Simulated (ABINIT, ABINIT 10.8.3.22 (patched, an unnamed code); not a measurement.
# Quasiparticle gap of LiH (Fm-3m) in ABINIT

How does a plane-wave GW calculation on LiH (Fm-3m) run from the first input to the gap?

Program: ABINIT 10.8.3.22 (patched build). Level of theory: PBE and many-body steps on it, plane waves. Results are calculated unless marked as measured.

Report form: the programs' logs are mostly left out.

The database entry behind the starting cell differs from later determinations by our own check (the deuteride, about 0.2 % short), so it need not match the best structure at ambient conditions.

**1. The structure**

It takes space group Fm-3m (No. 225, cubic). Conventional cell: a = 4.074 Å, b = 4.074 Å, c = 4.074 Å, α = 90.00°, β = 90.00°, γ = 90.00°. Nearest to Li lie 6 H at 2.04 Å. H has 6 Li at 2.04 Å nearest. Farther neighbours are not listed.

The cell and positions come from the Crystallography Open Database and are kept as given unless a step says otherwise.

**2. Ground state**

This step: ABINIT 10.8.3.22 (patched build); DFT, PBE, plane waves, norm-conserving pseudopotentials.

The ground-state density comes first.

The input, run.abi:

```
acell 3*1.0 Angstrom
rprim 
  0.000000000000 2.036750000000 2.036750000000
  2.036750000000 -0.000000000000 2.036750000000
  2.036750000000 2.036750000000 -0.000000000000
ntypat 2
znucl 3 1
natom 2
typat 1 2
xred 
  0.000000000000 0.000000000000 0.000000000000
  0.500000000000 0.500000000000 0.500000000000
pp_dirpath "pseudos"
pseudos "Li.upf, H.upf"
ecut 33
ngkpt 8 8 8
nshiftk 1
shiftk 0 0 0
kptopt 1
chksymbreak 0
nband 7
occopt 1
tolvrs 1e-10
nstep 60
prtwf 0
optforces 0
optstress 0
indata_prefix "in"
outdata_prefix "out"
tmpdata_prefix "tmp"
```

On the command line:

```sh
$ abinit run.abi > log
```

Run time: 3.5 s. Hardware: 1 MPI rank of Arm Neoverse V2, shared host; peak memory 0.06 GiB.

This step gave:

```yaml
total_energy: -212.7305 eV
gap: 3.022 eV
k_of_the_valence_top: 0.5, 0.5, 0
k_of_the_conduction_bottom: 0.5, 0.5, 0
least_direct_gap: 3.022 eV
```

The gap is direct, at (0.500, 0.500, 0.000).

**3. Bands along the symmetry lines**

Levels along a band path, at the cheap level, show where the edges lie and whether the meshes to come will hold them.

The input, run.abi:

```
acell 3*1.0 Angstrom
rprim 
  0.000000000000 2.036750000000 2.036750000000
  2.036750000000 -0.000000000000 2.036750000000
  2.036750000000 2.036750000000 -0.000000000000
ntypat 2
znucl 3 1
natom 2
typat 1 2
xred 
  0.000000000000 0.000000000000 0.000000000000
  0.500000000000 0.500000000000 0.500000000000
pp_dirpath "pseudos"
pseudos "Li.upf, H.upf"
ecut 33
iscf -2
irdden 1
kptopt 0
nkpt 50
kpt 
  0.00000000 0.00000000 0.00000000
  0.06250000 0.00000000 0.06250000
  0.12500000 0.00000000 0.12500000
  0.18750000 0.00000000 0.18750000
  0.25000000 0.00000000 0.25000000
  0.31250000 0.00000000 0.31250000
  0.37500000 0.00000000 0.37500000
  0.43750000 0.00000000 0.43750000
  0.50000000 0.00000000 0.50000000
  0.51562500 0.03125000 0.51562500
  0.53125000 0.06250000 0.53125000
  0.54687500 0.09375000 0.54687500
  0.56250000 0.12500000 0.56250000
  0.57812500 0.15625000 0.57812500
  0.59375000 0.18750000 0.59375000
  0.60937500 0.21875000 0.60937500
  0.62500000 0.25000000 0.62500000
  0.37500000 0.37500000 0.75000000
  0.32812500 0.32812500 0.65625000
  0.28125000 0.28125000 0.56250000
  0.23437500 0.23437500 0.46875000
  0.18750000 0.18750000 0.37500000
  0.14062500 0.14062500 0.28125000
  0.09375000 0.09375000 0.18750000
  0.04687500 0.04687500 0.09375000
  0.00000000 0.00000000 0.00000000
  0.06250000 0.06250000 0.06250000
  0.12500000 0.12500000 0.12500000
  0.18750000 0.18750000 0.18750000
  0.25000000 0.25000000 0.25000000
  0.31250000 0.31250000 0.31250000
  0.37500000 0.37500000 0.37500000
  0.43750000 0.43750000 0.43750000
  0.50000000 0.50000000 0.50000000
  0.50000000 0.46875000 0.53125000
  0.50000000 0.43750000 0.56250000
  0.50000000 0.40625000 0.59375000
  0.50000000 0.37500000 0.62500000
  0.50000000 0.34375000 0.65625000
  0.50000000 0.31250000 0.68750000
  0.50000000 0.28125000 0.71875000
  0.50000000 0.25000000 0.75000000
  0.50000000 0.21875000 0.71875000
  0.50000000 0.18750000 0.68750000
  0.50000000 0.15625000 0.65625000
  0.50000000 0.12500000 0.62500000
  0.50000000 0.09375000 0.59375000
  0.50000000 0.06250000 0.56250000
  0.50000000 0.03125000 0.53125000
  0.50000000 0.00000000 0.50000000
istwfk *1
nband 9
nbdbuf 2
tolwfr 1e-08
nstep 40
prtwf 0
prtvol 0
indata_prefix "in"
outdata_prefix "out"
tmpdata_prefix "tmp"
```

On the command line:

```sh
$ abinit run.abi > log
```

Run time: 3.4 s. Hardware: 1 MPI rank; peak memory 0.06 GiB.

Numbers from this step:

* gap: 3.022 eV
* k of the valence top: 0.5, 0, 0.5
* k of the conduction bottom: 0.5, 0, 0.5
* least direct gap: 3.022 eV

The gap is 3.022 eV, as in the run before at this level.

The electronic bands at the labelled points (eV, zero at the top of the highest filled band; v1 is the highest filled band, c1 the lowest empty one):

```tsv
point	v2	v1	c1	c2	c3	c4
Γ	-44.30	-5.25	15.48	17.40	17.40	17.40
halfway	-44.28	-3.75	10.13	12.73	12.73	15.96
X	-44.25	0.00	3.02	10.59	10.59	13.70
halfway	-44.25	-0.08	3.30	8.96	10.86	15.50
U	-44.25	-0.47	4.13	7.41	11.68	15.68
jump to K	-44.25	-0.47	4.13	7.41	11.68	15.68
halfway	-44.27	-3.67	9.75	9.89	15.65	16.99
Γ	-44.30	-5.25	15.48	17.40	17.40	17.40
halfway	-44.28	-4.21	9.46	14.60	16.21	16.21
L	-44.26	-2.49	4.80	13.25	16.07	16.07
halfway	-44.26	-1.61	5.00	8.66	12.93	15.97
W	-44.25	-0.20	5.24	5.24	11.40	17.12
halfway	-44.25	-0.10	3.58	7.93	10.99	16.83
X	-44.25	0.00	3.02	10.59	10.59	13.70
```

**4. Empty states on the mesh, 6×6×6 mesh, 38 bands**

The sums over transitions need many empty states on a uniform mesh; this step solves for them.

The input, run.abi:

```
acell 3*1.0 Angstrom
rprim 
  0.000000000000 2.036750000000 2.036750000000
  2.036750000000 -0.000000000000 2.036750000000
  2.036750000000 2.036750000000 -0.000000000000
ntypat 2
znucl 3 1
natom 2
typat 1 2
xred 
  0.000000000000 0.000000000000 0.000000000000
  0.500000000000 0.500000000000 0.500000000000
pp_dirpath "pseudos"
pseudos "Li.upf, H.upf"
ecut 33
ngkpt 6 6 6
nshiftk 1
shiftk 0 0 0
kptopt 1
chksymbreak 0
iscf -2
irdden 1
istwfk *1
nband 38
nbdbuf 4
tolwfr 1e-09
nstep 60
prtvol 0
indata_prefix "in"
outdata_prefix "out"
tmpdata_prefix "tmp"
```

On the command line:

```sh
$ abinit run.abi > log
```

Elapsed: 6.3 s, on 1 MPI rank; peak memory 0.06 GiB.

This step gave:

```yaml
gap: 3.022 eV
k_of_the_valence_top: 0.5, 0.5, 0
k_of_the_conduction_bottom: 0.5, 0.5, 0
least_direct_gap: 3.022 eV
k_points_computed: 16
lowest_point_of_the_top_converged_band_above_the_valence_top: 73.8909 eV
```

On this mesh the gap is 3.022 eV.

**5. Screening, 6×6×6 mesh, 34 bands, screening to 119.7 eV**

The RPA dielectric matrix is built and inverted for each q.

This step: RPA screening on PBE, plane waves, norm-conserving pseudopotentials.

Edit run.abi of step 4 so:

```diff
@@ -20,10 +20,11 @@
 chksymbreak 0
-iscf -2
-irdden 1
 istwfk *1
-nband 38
-nbdbuf 4
-tolwfr 1e-09
-nstep 60
-prtvol 0
+occopt 1
+irdwfk 1
+optdriver 3
+nband 34
+ecuteps 4.4
+inclvkb 2
+awtr 1
+symchi 1
 indata_prefix "in"
```

On the command line:

```sh
$ abinit run.abi > log
```

It took 7.4 s on 1 MPI rank; peak memory 0.13 GiB.

This step gave:

* ε∞ with local fields, on this mesh, along the program's q direction: 4.183
* the same without local fields: 4.586
* plasma frequency: 18.07 eV
* plane waves in the screening matrix: 59

Local fields lower ε∞ by 9 %.

**6. Self-energy, 6×6×6 mesh, 34 bands, screening to 119.7 eV**

The self-energy is evaluated for the states that the input lists, and the levels follow from it, in one-shot runs by the linearised quasiparticle equation.

This step: G0W0 on PBE, plane waves, norm-conserving pseudopotentials.

Edit run.abi of step 5 so:

```diff
@@ -23,8 +23,17 @@
 irdwfk 1
-optdriver 3
+optdriver 4
 nband 34
+gwcalctyp 0
+ecutsigx 33
+symsigma 1
+nkptgw 2
+kptgw 
+  0.5000000000 0.5000000000 0.0000000000
+  0.0000000000 0.0000000000 0.0000000000
+bdgw 
+  1 5
+  1 6
 ecuteps 4.4
-inclvkb 2
-awtr 1
-symchi 1
+irdscr 1
+ppmodel 1
 indata_prefix "in"
```

On the command line:

```sh
$ abinit run.abi > log
```

Run time: 2.6 s. Hardware: 1 MPI rank; peak memory 0.14 GiB.

Numbers from this step:

| Item | Value |
| --- | --- |
| G0W0 gap on the points computed | 4.835 eV |
| starting gap on the mesh | 3.022 eV |
| k of the valence top | 0.5, 0.5, 0 |
| k of the conduction bottom | 0.5, 0.5, 0 |
| Z at the valence top | 0.771 |
| Z at the conduction bottom | 0.81 |
| least direct G0W0 gap on the computed points | 4.835 eV |

The gap on the mesh goes from 3.02 eV to 4.83 eV, a correction of +1.81 eV.

Limits: finite bands, cutoff and mesh. v1 is the top filled band, c1 the lowest empty one. Levels before and after the correction, in eV, zero at the valence-band top of each column:

```tsv
	conduction bottom	valence top
Kohn-Sham	3.02	0.00
G0W0	4.83	0.00
```

```tsv
	level	energy (eV)
Kohn-Sham	(0.5 0.5 0) v2	-44.251
Kohn-Sham	(0.5 0.5 0) v1	0.000
Kohn-Sham	(0.5 0.5 0) c1	3.022
Kohn-Sham	(0.5 0.5 0) c2-c3	10.587
G0W0	(0.5 0.5 0) v2	-49.941
G0W0	(0.5 0.5 0) v1	0.000
G0W0	(0.5 0.5 0) c1	4.835
G0W0	(0.5 0.5 0) c2-c3	12.713
```

**7. Where the time went**

Times are wall times on 1 MPI rank of Arm Neoverse V2, shared host, good to a factor of about two.

```tsv
step	time	share	memory (GiB)
ground state	3.5 s	15 %	0.06
bands along the symmetry lines	3.4 s	15 %	0.06
empty states on the mesh	6.3 s	27 %	0.06
screening	7.4 s	32 %	0.13
self-energy	2.6 s	11 %	0.14
```

**8. Summary of results**

| Property | Result |
| --- | --- |
| PBE gap | 3.02 eV, direct |
| G0W0 gap on the mesh | 4.83 eV |
| GW settings | 6×6×6 mesh, 34 bands, screening to 119.7 eV, Godby-Needs plasmon pole |
| known limits | not at the basis limit |

In words: G0W0 moves the gap on the mesh from 3.02 eV to 4.83 eV (+1.81 eV), with Z of 0.77 and 0.81 at the edges. Local fields lower the RPA ε∞ on this mesh from 4.59 to 4.18. Only 2 of the mesh's irreducible points were corrected, so a valley elsewhere could overtake. Bands and cutoff are finite, so the gap is not at the basis limit. The miss can reach some tenths of an eV and take either sign; the mesh is an error of its own. In the G0W0 run levels were corrected at 2 k points alone, so a gap called «on the mesh» is the least over those, and an edge elsewhere would be missed.

[Paths, hosts, dates, memory and timing lines, banners, echoed tables and standing remarks are left out of the program output.]

[Logs are printed without paths, hosts, clocks, repeated set-up lines and the standing remarks that a program may print on its own settings, such as how far it seeks lower states.]

[Runs of the session that timed out or met a known fault of the program may be left out.]

[Hosts, paths, dates, database ids (printed as entryN), source tags and the programs' standing remarks are cut or masked in the printed files.]

[G0W0 gaps are taken among the corrected bands and points alone; a level outside them can change the order at an edge.]

[Where the unnamed code stands beside ABINIT at settings called matched, ABINIT's density can come from a denser mesh and the files from another edition; pairs whose starting gaps differed by over 0.03 eV were left out, so agreement reads better than it is.]
